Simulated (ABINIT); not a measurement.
Planning a run of ABINIT 10.8.3 on Cs2SnI6 (Fm-3m). The input:

```
acell 3*1.0 Angstrom
rprim 
  -0.000000000000 5.813800000000 5.813800000000
  5.813800000000 -0.000000000000 5.813800000000
  5.813800000000 5.813800000000 -0.000000000000
ntypat 3
znucl 55 50 53
natom 9
typat 1 1 2 3 3 3 3 3 3
xred 
  0.250000000000 0.250000000000 0.250000000000
  0.750000000000 0.750000000000 0.750000000000
  0.000000000000 0.000000000000 0.000000000000
  0.754640000000 0.245360000000 0.245360000000
  0.245360000000 0.754640000000 0.245360000000
  0.245360000000 0.754640000000 0.754640000000
  0.754640000000 0.245360000000 0.754640000000
  0.245360000000 0.245360000000 0.754640000000
  0.754640000000 0.754640000000 0.245360000000
pp_dirpath "pseudos"
pseudos "Cs.upf, Sn.upf, I.upf"
ecut 38
ngkpt 2 2 2
nshiftk 1
shiftk 0 0 0
kptopt 1
chksymbreak 0
istwfk *1
occopt 1
irdwfk 1
optdriver 4
nband 308
gwcalctyp 10
ecutsigx 38
symsigma 1
nkptgw 3
kptgw 
  0.0000000000 0.0000000000 0.0000000000
  0.5000000000 0.0000000000 0.0000000000
  0.5000000000 0.5000000000 0.0000000000
bdgw 
  72 106
  72 106
  72 106
ecuteps 3.3
irdscr 1
ppmodel 1
irdqps 1
indata_prefix "in"
outdata_prefix "out"
tmpdata_prefix "tmp"
```

```sh
OMP_NUM_THREADS=1 mpirun -n 8 abinit run.abi > log
```

Q: Estimate wall time and host memory on 8 MPI ranks of Arm Neoverse V1, shared host.

It took 8.4 min; on shared hardware allow 4.2 min to 17 min. Peak host memory was 20 GiB.

[Paths, hosts, dates, memory and timing lines, banners, echoed tables and standing remarks are left out of the program output.]

[Logs are printed without paths, hosts, clocks, repeated set-up lines and the standing remarks that a program may print on its own settings, such as how far it seeks lower states.]

[Runs of the session that timed out or met a known fault of the program may be left out.]

[Hosts, paths, dates, database ids (printed as entryN), source tags and the programs' standing remarks are cut or masked in the printed files.]

[G0W0 gaps are taken among the corrected bands and points alone; a level outside them can change the order at an edge.]

[Where the unnamed code stands beside ABINIT at settings called matched, ABINIT's density can come from a denser mesh and the files from another edition; pairs whose starting gaps differed by over 0.03 eV were left out, so agreement reads better than it is.]
